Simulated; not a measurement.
# The antisite B_Ga in GaBO3 (R-3c) at charge 0, part 3 of 3

One charge state (0) of a antisite in GaBO3 (R-3c), run in a cell of 80 host atoms with 1 Ga taken out and 1 B put in.

Plane-wave PAW DFT, PBEsol; relaxation and single points of a defect supercell.

So far. Step 3 (Levels and charges at this geometry): Under PBEsol at the first k-point of a 2×2×2 shifted mesh, the highest filled state is spread over 5 of 80 atoms, and the lowest empty one, 3.71 eV above it, is spread over 58 of 80 atoms.

### 4. One more run at this charge

Level of this step: plane-wave PAW DFT, PBEsol; relaxation of a defect supercell at fixed charge, one choice changed.

The first relaxation is repeated from another random start, with a change in its input.

File q0.try0/input.yaml:

```yaml
crystal:
  lattice:
    - [2.29245231, 1.32354796, 4.72492267]
    - [-2.29245231, 1.32354796, 4.72492267]
    - [0.0, -2.64709591, 4.72492267]
  atoms:
    - { symbol: Ga, position: [0.5, 0.5, 0.5] }
    - { symbol: Ga, position: [0.0, 0.0, 0.0] }
    - { symbol: B, position: [0.25, 0.25, 0.25] }
    - { symbol: B, position: [0.75, 0.75, 0.75] }
    - { symbol: O, position: [0.94892307, 0.55107693, 0.25] }
    - { symbol: O, position: [0.25, 0.94892307, 0.55107693] }
    - { symbol: O, position: [0.55107693, 0.25, 0.94892307] }
    - { symbol: O, position: [0.75, 0.05107693, 0.44892307] }
    - { symbol: O, position: [0.44892307, 0.75, 0.05107693] }
    - { symbol: O, position: [0.05107693, 0.44892307, 0.75] }
  supercell: [2, 2, 2]
  defects: [{ substitution: { at: 71, symbol: B } }]
basis:
  ecutwfc: 420
  xc_grid: 2
hamiltonian:
  xc: pbesol
kpoints:
  mp_grid: { grid: [1, 1, 1], shift: [0.25, 0.25, 0.25] }
scf:
  occupations: { method: fixed }
  max_iter: 80
output:
  forces: true
  charged_corrections:
    epsilon: [3.9, 3.9, 3.48]
    static_epsilon: [10.39, 10.39, 11.08]
    defect_position: [0.5, 0.5, 0.5]
relax:
  f_tol: 0.02
  max_steps: 40
  random_displacement: { amplitude: 0.15, seed: 8525 }
```

Command:

```sh
$ dft run input.yaml --threads 4 --pin off --max-ram 7536MiB --backend cpu --events-out ev --progress --plain --runs-dir out
```

Numbers of over 12 decimals in the logs are rounded to 6 here.

The log of the run:

```text
[...]
Crystal: 80 atoms, lattice volume = 688.139 Å³
Basis set: ecut = 420 eV, 13447 PW (Γ), exchange–correlation on 150×150×150 points (8 copies of the dense FFT grid, shifted against one another)
Bands: 347, of which v1, the nominal top of the filled ones, is band 267 counted from 1 (266 counted from 0)
Symmetry: 1 space group operations
k-points: 1
[...]
SCF iter   1: F=—  HF=-85693.015366 eV  |F-HF|=—  |Δ(HF+E_count)|=         —  Δρ=1.43e-2  dr2=1.03e0  ethr=1.77e-3  ⟨swp⟩=5.0  Hψ=1092  notcnv=0  defer=78
[...]
SCF iter   7: F=-85692.701913 eV  HF=-85692.701915 eV  |F-HF|=1.85e-6  |Δ(HF+E_count)|=   2.60e-7  Δρ=2.55e-5  dr2=3.68e-6  ethr=1.87e-9  ⟨swp⟩=4.0  Hψ=980  notcnv=0
SCF 1 converged in 7 iterations: F = -85692.701913 eV  dr2 = 3.68e-6
[...]
relax step   1: F+E_penalty+E_count = -85692.70191276 eV  Δ(F+E_penalty+E_count) = +0.000e0 eV  max|allowed force component| = 1.408e1 eV/Å  Δτ_max = 0.0000 Å  (7 SCF iters, dr2 threshold 1.00e-5 eV, accepted)
[...]
relax step   2: F+E_penalty+E_count = -85705.75984201 eV  Δ(F+E_penalty+E_count) = -1.306e1 eV  max|allowed force component| = 5.002e0 eV/Å  Δτ_max = 0.1949 Å  (7 SCF iters, dr2 threshold 1.00e-4 eV, accepted)
[...]
relax step   5: F+E_penalty+E_count = -85713.43047889 eV  Δ(F+E_penalty+E_count) = -2.935e-1 eV  max|allowed force component| = 1.018e0 eV/Å  Δτ_max = 0.1926 Å  (6 SCF iters, dr2 threshold 8.38e-5 eV, accepted)
[...]
relax step  10: F+E_penalty+E_count = -85713.80860743 eV  Δ(F+E_penalty+E_count) = -7.766e-2 eV  max|allowed force component| = 1.082e0 eV/Å  Δτ_max = 0.1958 Å  (6 SCF iters, dr2 threshold 1.00e-4 eV, accepted)
[...]
relax step  14: F+E_penalty+E_count = -85714.09700776 eV  Δ(F+E_penalty+E_count) = -8.581e-4 eV  max|allowed force component| = 9.236e-3 eV/Å  Δτ_max = 0.0052 Å  (7 SCF iters, accepted)
NSCF: frozen V_eff on 1 k-points
[...]
SCF converged after 7 iterations
Free energy (F): -85714.097008 eV
[...]
Internal energy: -85714.097008 eV  (E = F + TS)
E sigma→0 (E₀):  -85714.097008 eV
Fermi energy:    7.880913 eV
[...]
--- Forces (eV/Å), atoms counted from 1 ---
  atom   1  Ga    -0.00024277     0.00059485    -0.00674022
  atom   2  Ga     0.00151909    -0.00229038    -0.00132476
  [... 12 atoms left out ...]
  atom  15  O     -0.00224043    -0.00440266     0.00024665
  [... 11 atoms left out ...]
  atom  27  O     -0.00181502     0.00237629     0.00044173
  [... 5 atoms left out ...]
  atom  33  B     -0.00120118    -0.00487039     0.00210178
  [... 4 atoms left out ...]
  atom  38  O      0.00483279    -0.00053665    -0.00082973
  [... 5 atoms left out ...]
  atom  44  B     -0.00237761    -0.00746963     0.00062276
  [... 1 atom left out ...]
  atom  46  O      0.00531879    -0.00280510    -0.00244432
  [... 12 atoms left out ...]
  atom  59  O      0.00516681     0.00269014     0.00633036
  [... 3 atoms left out ...]
  atom  63  B      0.00088281     0.00597504     0.00121244
  [... 6 atoms left out ...]
  atom  70  O      0.00110153    -0.00172480     0.00089943
  [... 1 atom left out ...]
  atom  72  B     -0.00414295    -0.00726938    -0.00633005
[...]
max |Σ_I F_I| component: 6.41e-5 eV/Å
--- Band table (eV) ---
[...]
--- Relaxed structure (14 steps of the walk, 13 accepted, 0 SCFs on fresh bases) ---
  F+E_penalty+E_count = -85714.09700776 eV   max|allowed force component| = 9.236e-3 eV/Å
  atoms:
    - { symbol: Ga, position: [0.246004, 0.251533, 0.250212] }
    - { symbol: Ga, position: [-0.001813, -0.000315, 0.005209] }
[...]
- { symbol: O, position: [0.497290, 0.286731, 0.619441] }
[...]
- { symbol: O, position: [0.267841, 0.624074, 0.467213] }
[...]
- { symbol: B, position: [0.126221, 0.627224, 0.615274] }
[...]
- { symbol: O, position: [0.398563, 0.495846, 0.709109] }
[...]
- { symbol: B, position: [0.863688, 0.377939, 0.370719] }
    [... 1 atom left out ...]
    - { symbol: O, position: [0.626869, 0.469464, 0.264462] }
    [... 12 atoms left out ...]
    - { symbol: O, position: [0.706089, 0.379070, 0.527687] }
    [... 3 atoms left out ...]
    - { symbol: B, position: [0.627238, 0.619891, 0.124014] }
    [... 6 atoms left out ...]
    - { symbol: O, position: [0.529916, 0.733337, 0.375424] }
    [... 1 atom left out ...]
    - { symbol: B, position: [0.531295, 0.408205, 0.593172] }
    [... 8 atoms left out ...]
```

Run time: 2.4 min. Hardware: 4 threads of Arm Neoverse V2, shared host; peak memory 1.7 GiB.

The change under test: another random start. Keys that steer the run, such as step limits, occupations and the start, can differ too, as the input shows.

Relaxation path:

| step | energy less that of the first step (eV) | largest force component (eV/Å) |
| --- | --- | --- |
| 1 | 0.0000 | 14.0750 |
| 2 | -13.0579 | 5.0019 |
| 3 | -19.4804 | 1.6571 |
| 4 | -20.4351 | 0.8740 |
| 5 | -20.7286 | 1.0176 |
| 6 | -20.6871 | 1.0790 |
| 7 | -20.8503 | 0.2361 |
| 8 | -20.9156 | 0.3903 |
| 9 | -21.0290 | 0.9548 |
| 10 | -21.1067 | 1.0819 |
| 11 | -21.3384 | 0.5671 |
| 12 | -21.3905 | 0.0998 |
| 13 | -21.3942 | 0.0435 |
| 14 | -21.3951 | 0.0092 |

Relaxation step 6 was tried and not accepted.

The atoms that moved most (Å, from the sites as typed, ahead of the random displacement, the mean shift of all atoms taken out):

| atom | dx | dy | dz | length |
| --- | --- | --- | --- | --- |
| B72 | 0.568 | -0.657 | 0.314 | 0.923 |
| O38 | 0.248 | 0.062 | -0.198 | 0.323 |
| O15 | 0.057 | 0.116 | 0.274 | 0.303 |
| O59 | -0.099 | -0.052 | -0.110 | 0.157 |
| O27 | -0.027 | 0.012 | -0.145 | 0.148 |
| O46 | 0.035 | 0.047 | -0.129 | 0.142 |
| O70 | -0.017 | 0.030 | 0.134 | 0.139 |
| Ga51 | 0.056 | -0.075 | 0.096 | 0.134 |

With the change (another random start) the relaxation ends 0.000 eV above the first, level with it.

From the caveats of place-levels on the PBEsol run of this state at a 2×2×2 shifted mesh, each cut to its opening words:

- charge 0: the far atoms show a dipole or second moment of the defect's charge, for which the correction takes or leaves out 0.321 eV: further moments aren't read, and [...]

The relaxation ends 267 meV an atom lower than the displaced start, with a largest force component of 0.0092 eV/Å.

### 5. Results

```json
{
 "charge": "0",
 "total moment": "none, the run has no spin polarisation",
 "energy gained in the first finished relaxation of this state as set up": "5.57 eV, from the randomly displaced start",
 "largest displacement from the ideal sites": "0.92 Å",
 "neighbours of B72": "O 1.40, O 1.41, O 1.42, B 2.25, B 2.38, O 2.43 Å",
 "move of B72 off its site": "0.92 Å",
 "highest filled state at the first k-point": "spread over 5 of 80 atoms",
 "lowest empty state at the first k-point": "3.71 eV above it, spread over 58 of 80 atoms"
}
```

In words: At charge 0 the cell relaxes by 5.57 eV from its start (a figure that depends in part on that start) in its first finished relaxation; after the last one (PBEsol) atoms stand up to 0.92 Å from the ideal sites; at the first k-point the highest filled state is spread over 5 of 80 atoms and the lowest empty one lies 3.71 eV above it. place-levels (PBEsol) holds charge 0 at 0 μB, and puts (+1/0) at 0.64 eV and (0/−1) at 4.17 eV (with band filling) above the valence top, with a gap of 4.17 eV. The energy fell by 5.570 eV from the randomly displaced start; against the sites as typed, B72 ends farthest off, by 0.92 Å, once the mean shift is taken out. B72 ends 0.92 Å from where it was put, so the defect's name tells the start alone. With the change (another random start) the relaxation ends 0.000 eV above the first, level with it. Limits: PBEsol makes the gap too small and tends to spread out bound carriers.

[Logs are printed without paths, hosts, clocks, repeated set-up lines and the standing remarks that a program may print on its own settings, such as how far it seeks lower states.]

[Hosts, paths, dates, database ids (printed as entryN), source tags and the programs' standing remarks are cut or masked in the printed files.]

[A defect's name tells the site on which it was built; relaxed atoms can leave that site.]

[For some hosts the program warned that the k-mesh of the response run may be too coarse for force constants and the static dielectric constant; such warnings are not shown here.]
